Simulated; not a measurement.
# N_O in MgO (Fm-3m), charge −1, part 2 of 2

How does the lattice of MgO (Fm-3m) respond to N_O at charge −1, and which states lie at the filling edge? The model is a cell of 54 host atoms with 1 O taken out and 1 N put in.

Plane-wave PAW DFT, r2SCAN; relaxation and single points of a defect supercell at fixed charge in a uniform background.

So far: The structure; Geometry, r2SCAN.

### 3. Single point

Level of this step: plane-wave PAW DFT, r2SCAN; single point of a charged defect supercell on the structure relaxed with r2SCAN; PAW set soft_1.

The relaxed structure is kept and the sampling changed to a 2×2×2 shifted mesh. This run also reports how far each state near the gap is spread.

The sampling is now a 2×2×2 shifted mesh.

qm1.point/input.yaml reads:

```yaml
crystal:
  checkpoint: "../qm1.relax.run"
  host: checkpoint
total_charge: -1
basis:
  ecutwfc: 500
  xc_grid: 2
hamiltonian:
  xc: r2scan
  pseudopotentials: { kind: paw, paw: { folder: soft_1 } }
kpoints:
  mp_grid: { grid: [2, 2, 2], shift: [0.5, 0.5, 0.5] }
scf:
  occupations: { method: fermi_dirac, width: 0.01 }
  max_iter: 100
output:
  forces: true
  eigenvalues: true
  charged_corrections:
    epsilon: 3.24
    static_epsilon: 10.37
    defect_position: [0.5, 0.5, 0.5]
  eigenstates: { localisation: true }
  populations: true
  band_densities: [{ bands: [v1, v1] }, { bands: [c1, c1] }]
  write_density: true
  write_potential: true
  volumetric_format: npy
checkpoint:
  read: "../qm1.relax.run"
  write: "../qm1.point.run"
  compress: false
  write_wavefunctions: false
  write_every: 100000
```

Started as:

```sh
$ dft run input.yaml --threads 4 --pin off --max-ram 7536MiB --backend cpu --events-out ev --progress --plain --runs-dir out
```

Numbers of over 12 decimals in the logs are rounded to 6 here.

Log:

```text
[...]
crystal.checkpoint: the structure is that of <dir>, a `relax` run, at its step 4: its result, under r2scan at a charge of -1 e; 54 atoms read, 0 with a starting moment; crystal.structure_sha256 for this input is
[...]
Crystal: 54 atoms, lattice volume = 502.776 Å³
Basis set: ecut = 500 eV, 12675 PW (Γ), exchange–correlation on 144×144×144 points (8 copies of the dense FFT grid, shifted against one another)
Bands: 270, of which v1, the nominal top of the filled ones, is band 216 counted from 1 (215 counted from 0)
Symmetry: 1 space group operations
[...]
k-points: 4 of 8 (time reversal used)
[...]
SCF iter   6: F=-67258.238644 eV  HF=-67258.238644 eV  |F-HF|=1.64e-8  |Δ(HF+E_count)|=   2.33e-7  Δρ=4.37e-6  dr2=4.74e-8  dr2_τ=8.18e-9  ethr=2.31e-11  ⟨swp⟩=11.2  Hψ=7450  notcnv=0
SCF 1 converged in 6 iterations: F = -67258.238644 eV  dr2 = 4.74e-8
[...]
SCF converged after 6 iterations
Free energy (F): -67258.238644 eV
[...]
Internal energy: -67258.238644 eV  (E = F + TS)
E sigma→0 (E₀):  -67258.238644 eV
Fermi energy:    11.536250 eV
[...]
--- Forces (eV/Å), atoms counted from 1 ---
  atom   1  Mg     0.00226857     0.00164701    -0.00194194
  atom   2  O      0.00182959    -0.00350910     0.00240239
  [... 9 atoms left out ...]
  atom  12  O      0.00239253     0.00051138    -0.00186533
  [... 11 atoms left out ...]
  atom  24  O     -0.00568201     0.00093765     0.00401511
  [... 3 atoms left out ...]
  atom  28  N     -0.00211801     0.00379819     0.00449724
  atom  29  Mg    -0.00138294    -0.00408618    -0.01386603
  [... 3 atoms left out ...]
  atom  33  Mg    -0.00274090    -0.01346391    -0.00611726
  [... 1 atom left out ...]
  atom  35  Mg     0.01036053    -0.00396719     0.00539975
  [... 4 atoms left out ...]
  atom  40  O     -0.00650719    -0.00811928    -0.00140527
  [... 4 atoms left out ...]
  atom  45  Mg    -0.01657042     0.00356300    -0.00532574
  [... 1 atom left out ...]
  atom  47  Mg     0.00647507     0.01410439     0.00070413
  [... 3 atoms left out ...]
  atom  51  Mg    -0.00261252     0.00222852     0.00574335
  [... 3 atoms left out ...]
  max |Σ_I F_I| component: 1.87e-2 eV/Å
--- Charged-cell corrections in eV (Makov–Payne, q = -1.000 e, ε = 3.240 of the electrons, 10.370 with the ions) ---
[...]
E_corr1          = +0.807157  (monopole, q²α_M/2εL)
  F Makov-Payne    = n/a  (the rows are of the electrons' constant alone; dft place-levels tells what screens the charge)
[...]
--- Band table (eV) ---
[...]
[... further k-points left out ...]
--- Löwdin populations: 54 sites ---
  site symbol       q [e]
     0     Mg      8.4413
     1      O      7.4308
  [... 9 atoms left out ...]
    11      O      7.4323
  [... 11 atoms left out ...]
    23      O      7.4323
  [... 3 atoms left out ...]
    27      N      6.9967
    28     Mg      8.4599
  [... 3 atoms left out ...]
    32     Mg      8.4599
  [... 1 atom left out ...]
    34     Mg      8.4599
  [... 4 atoms left out ...]
    39      O      7.4323
  [... 4 atoms left out ...]
    44     Mg      8.4600
  [... 1 atom left out ...]
    46     Mg      8.4599
  [... 3 atoms left out ...]
    50     Mg      8.4599
  [... 3 atoms left out ...]
  spilling = 0.008876 (of n_electrons = 432.000000)
--- Band densities, each state counted as filled ---
  window                                       electrons  max residual (eV)  cut levels
  bands: [v1, v1]                               2.000000             3.2e-9           1
  bands: [c1, c1]                               2.000000             1.6e-4           0
```

Run time: 65 s. Hardware: 4 threads of Intel Xeon Platinum 8259CL at 2.50GHz (Skylake/Cascade Lake), shared host; peak memory 3.4 GiB; 3.9 min of CPU time.

Under r2SCAN at a 2×2×2 shifted mesh the largest force component on this structure is 0.02 eV/Å.

From eigenstates.tsv, first k-point; energies on the run's zero. The participation number counts the atoms that a state is spread over, of 54; bands count from 0.

```
spin  band  energy (eV)  occupation  participation  largest share on  share
both   210        7.262        2.00           25.4               O54   0.06
both   211        7.524        2.00           27.0               O38   0.05
both   212        7.524        2.00           27.0                O6   0.05
both   213        9.065        2.00            2.5               N28   0.63
both   214        9.200        2.00            2.6               N28   0.61
both   215        9.200        2.00            2.6               N28   0.61
both   216       13.866        0.00           53.1               O14   0.02
both   217       15.778        0.00           52.8               O18   0.02
both   218       16.457        0.00           50.5                O2   0.03
both   219       16.470        0.00           50.2               O38   0.03
both   220       16.471        0.00           50.2               O50   0.03
```

Under r2SCAN at the first k-point of a 2×2×2 shifted mesh, the highest filled state is spread over 3 of 54 atoms, and the lowest empty one, 4.67 eV above it, is spread over 53 of 54 atoms.

Valence electrons by atom (Löwdin), nearest atoms first, with the excess over far atoms of the same element, which can also hold differences between inequivalent host sites (the log counts sites from 0):

```csv
atom,distance from the centre (Å),electrons,excess
N28,0.00,6.997,-
Mg47,2.05,8.460,0.021
Mg29,2.05,8.460,0.021
Mg45,2.05,8.460,0.021
Mg35,2.05,8.460,0.021
Mg33,2.06,8.460,0.021
Mg51,2.06,8.460,0.021
O24,3.01,7.432,0.003
```

Smooth density of the highest filled band in the ac plane at fractional y = 0.500, through the centre, with atoms of O and N within 0.45 Å of it.

Ten steps, logarithmic in the rise over the least value, from '0' (0.00 Å⁻³) to '9' (0.73 Å⁻³), each cell a mean:
```
0110000000000000000000000
0132000000011000000000000
0145200000012100000000000
0024431000012200000000000
0001553000013200000000000
0000242000001100000000000
0000010011110000000000000
0000000123331000000000000
0000000235553200000000000
0000000245776310000000000
0010110135899631000111100
0012320024689864200232210
0012121002357996410022210
0000000000136887531000000
0000000000013566531000000
0000000000001344421000000
0000000000000122210000000
0000000000000000000220000
0000000000012100001452000
0000000000012200001354100
0000000000012200000024420
0000000000001100000003431
0000000000000000000000111
0000000000000000000000000
```
Columns run along a (8.9 Å), rows up along c (8.9 Å). Atoms in or near the plane, at fractional coordinates: O at (0.17, 0.17), O at (0.16, 0.50), O at (0.16, 0.84), O at (0.50, 0.16), N at (0.50, 0.50), O at (0.50, 0.84), O at (0.84, 0.16), O at (0.84, 0.50), O at (0.83, 0.83).

Smooth density of the lowest empty band in the ac plane at fractional y = 0.500, through the centre, with atoms of O and N within 0.45 Å of it.

Ten steps, logarithmic in the rise over the least value, from '_' (0.000 Å⁻³) to '@' (0.052 Å⁻³), each cell a mean:
```
::..__::--==++====--..__..::--====--::::----====--
::__--==::--==++==::..==--..::====::..----::--====
--..**%%##----====::--##%%**..--==--::**%%##----==
==::++@@@@##::--==--::##@@@@++::==--::**@@@@##::--
==--::**%%##--..----..==##%%**..--==----%%@@%%--::
====--::==++::__------..--++==..--====----****::::
==++++==::______::::--::..____..--==++==--......::
==========--::............::::----==========------
--::::--------::..________..::------::::::--======
::__::--..::--::..__--==--....::--::..::--..::--==
::..**%%##::..::..__==####++....::....++%%##--::--
::__++@@@@**::....__--##%%##++__....__++%%@@##::::
--::::##@@##==__::....++##%%**::__::..::##@@%%==..
----::::++++--__::::....==**++::__::::::::++**--..
--====--::....::----::..__..::..__::------::....::
==========----====----::....____....::--======----
==::::::--========--......::::::::......::====++==
--..::--::--==++==::..::..__::----..__..::::--==++
==..++%%##==::====::--####==..----::..++##**::--==
==::++@@@@##----==----%%@@%%==::==--..++%%@@**::--
==--::##@@%%++::==--..**%%@@**..--==--::##@@%%==::
--==--::++**==..--==--..++**++..--====----****--..
--====--::....::--====--........--==++==--....__..
------======----====------::::----==========--::::
```
Columns run along a (8.9 Å), rows up along c (8.9 Å). Atoms in or near the plane, at fractional coordinates: O at (0.17, 0.17), O at (0.16, 0.50), O at (0.16, 0.84), O at (0.50, 0.16), N at (0.50, 0.50), O at (0.50, 0.84), O at (0.84, 0.16), O at (0.84, 0.50), O at (0.83, 0.83).

Electrostatic potential energy in the ac plane at fractional y = 0.500, through the centre, with atoms of O and N within 0.45 Å of it. With pseudopotentials it is smooth inside the atoms' cores, unlike the true potential.

Ten even steps from '_' (-32 eV) to '@' (12 eV), each cell a mean:
```
@@@@@@@@@@@@@@@@@@@@@@@@@@@@@@@@@@@@@@@@@@@@@@@@@@
@@@@%%**%%@@@@@@@@@@@@####@@@@@@@@@@@@%%##@@@@@@@@
@@@@==..::##@@@@@@@@##::..==@@@@@@@@%%--..==%%@@@@
@@@@++____::%%@@@@@@%%::____++@@@@@@@@==____==@@@@
@@@@%%==__..**@@@@@@@@**..__--@@@@@@@@##::__::##@@
@@@@@@%%**++%%@@@@@@@@@@##++**@@@@@@@@@@##====%%@@
@@@@@@@@@@@@@@@@@@@@@@@@@@@@@@@@@@@@@@@@@@@@@@@@@@
@@@@@@@@@@@@@@@@@@@@@@@@@@@@@@@@@@@@@@@@@@@@@@@@@@
@@@@@@@@@@@@@@@@@@@@@@@@@@@@@@@@@@@@@@@@@@@@@@@@@@
@@@@%%##%%@@@@@@@@@@@@##%%@@@@@@@@@@@@%%##@@@@@@@@
@@@@==..::##@@@@@@@@##::::++@@@@@@@@@@==..--%%@@@@
@@@@++____::%%@@@@@@%%::____**@@@@@@@@==____--%%@@
@@@@%%--__..**@@@@@@@@++..__--@@@@@@@@%%::__..##@@
@@@@@@%%++==##@@@@@@@@@@##==**@@@@@@@@@@%%++==%%@@
@@@@@@@@@@@@@@@@@@@@@@@@@@@@@@@@@@@@@@@@@@@@@@@@@@
@@@@@@@@@@@@@@@@@@@@@@@@@@@@@@@@@@@@@@@@@@@@@@@@@@
@@@@@@@@@@@@@@@@@@@@@@@@@@@@@@@@@@@@@@@@@@@@@@@@@@
@@@@%%##%%@@@@@@@@@@@@%%%%@@@@@@@@@@@@%%%%@@@@@@@@
@@@@++..::##@@@@@@@@##::::**@@@@@@@@@@==::==%%@@@@
@@@@**____::%%@@@@@@##..__..**@@@@@@@@==____--@@@@
@@@@%%==__..**@@@@@@@@++..__--@@@@@@@@##::__..##@@
@@@@@@%%++==##@@@@@@@@@@**--++@@@@@@@@@@##====##@@
@@@@@@@@@@@@@@@@@@@@@@@@@@@@@@@@@@@@@@@@@@@@@@@@@@
@@@@@@@@@@@@@@@@@@@@@@@@@@@@@@@@@@@@@@@@@@@@@@@@@@
```
Columns run along a (8.9 Å; values clipped at the 3rd and 97th percentile), rows up along c (8.9 Å). Atoms in or near the plane, at fractional coordinates: O at (0.17, 0.17), O at (0.16, 0.50), O at (0.16, 0.84), O at (0.50, 0.16), N at (0.50, 0.50), O at (0.50, 0.84), O at (0.84, 0.16), O at (0.84, 0.50), O at (0.83, 0.83).

From the caveats of place-levels on the r2SCAN run of this state at a 2×2×2 shifted mesh, each cut to its opening words:

- charge −1: its alignment with the host at atomic sites is doubtful: the cell is too small to show whether the defect's potential has decayed: take a larger one

### 4. Results

```yaml
charge: −1
total_moment: none, the run has no spin polarisation
energy_gained_in_the_first_finished_relaxation_of_this_state_as_set_up: 1.07 eV, from the randomly displaced start
largest_displacement_from_the_ideal_sites: 0.05 Å
neighbours_of_n28: Mg 2.05, Mg 2.05, Mg 2.05, Mg 2.05, Mg 2.05, Mg 2.05 Å
correction_by_place_levels_image_charge_and_alignment_r2scan: 0.26 eV
move_of_n28_off_its_site: 0.00 Å
highest_filled_state_at_the_first_k_point: spread over 3 of 54 atoms
lowest_empty_state_at_the_first_k_point: 4.67 eV above it, spread over 53 of 54 atoms
```

In words: At charge −1 the cell relaxes by 1.07 eV from its start (a figure that depends in part on that start) in its first finished relaxation; after the last one (r2SCAN) atoms stand up to 0.05 Å from the ideal sites; at the first k-point the highest filled state is spread over 3 of 54 atoms and the lowest empty one lies 4.67 eV above it. place-levels (r2SCAN) holds charge −1 at 0 μB, and puts (0/−1) at 1.78 eV above the valence top, with a gap of 5.68 eV. The energy fell by 1.072 eV from the randomly displaced start; against the sites as typed, Mg45 ends farthest off, by 0.05 Å, once the mean shift is taken out. Against a neutral run at the same places, place-levels reads the difference in charge as narrow (0.70 Å where it is widest against the cell, wide from 1.26 Å); the carrier so read can be that of either run. Keep in mind: the images are only 8.9 Å apart; r2SCAN makes the gap too small and tends to spread out bound carriers.

[Logs are printed without paths, hosts, clocks, repeated set-up lines and the standing remarks that a program may print on its own settings, such as how far it seeks lower states.]

[Hosts, paths, dates, database ids (printed as entryN), source tags and the programs' standing remarks are cut or masked in the printed files.]

[A defect's name tells the site on which it was built; relaxed atoms can leave that site.]

[For some hosts the program warned that the k-mesh of the response run may be too coarse for force constants and the static dielectric constant; such warnings are not shown here.]
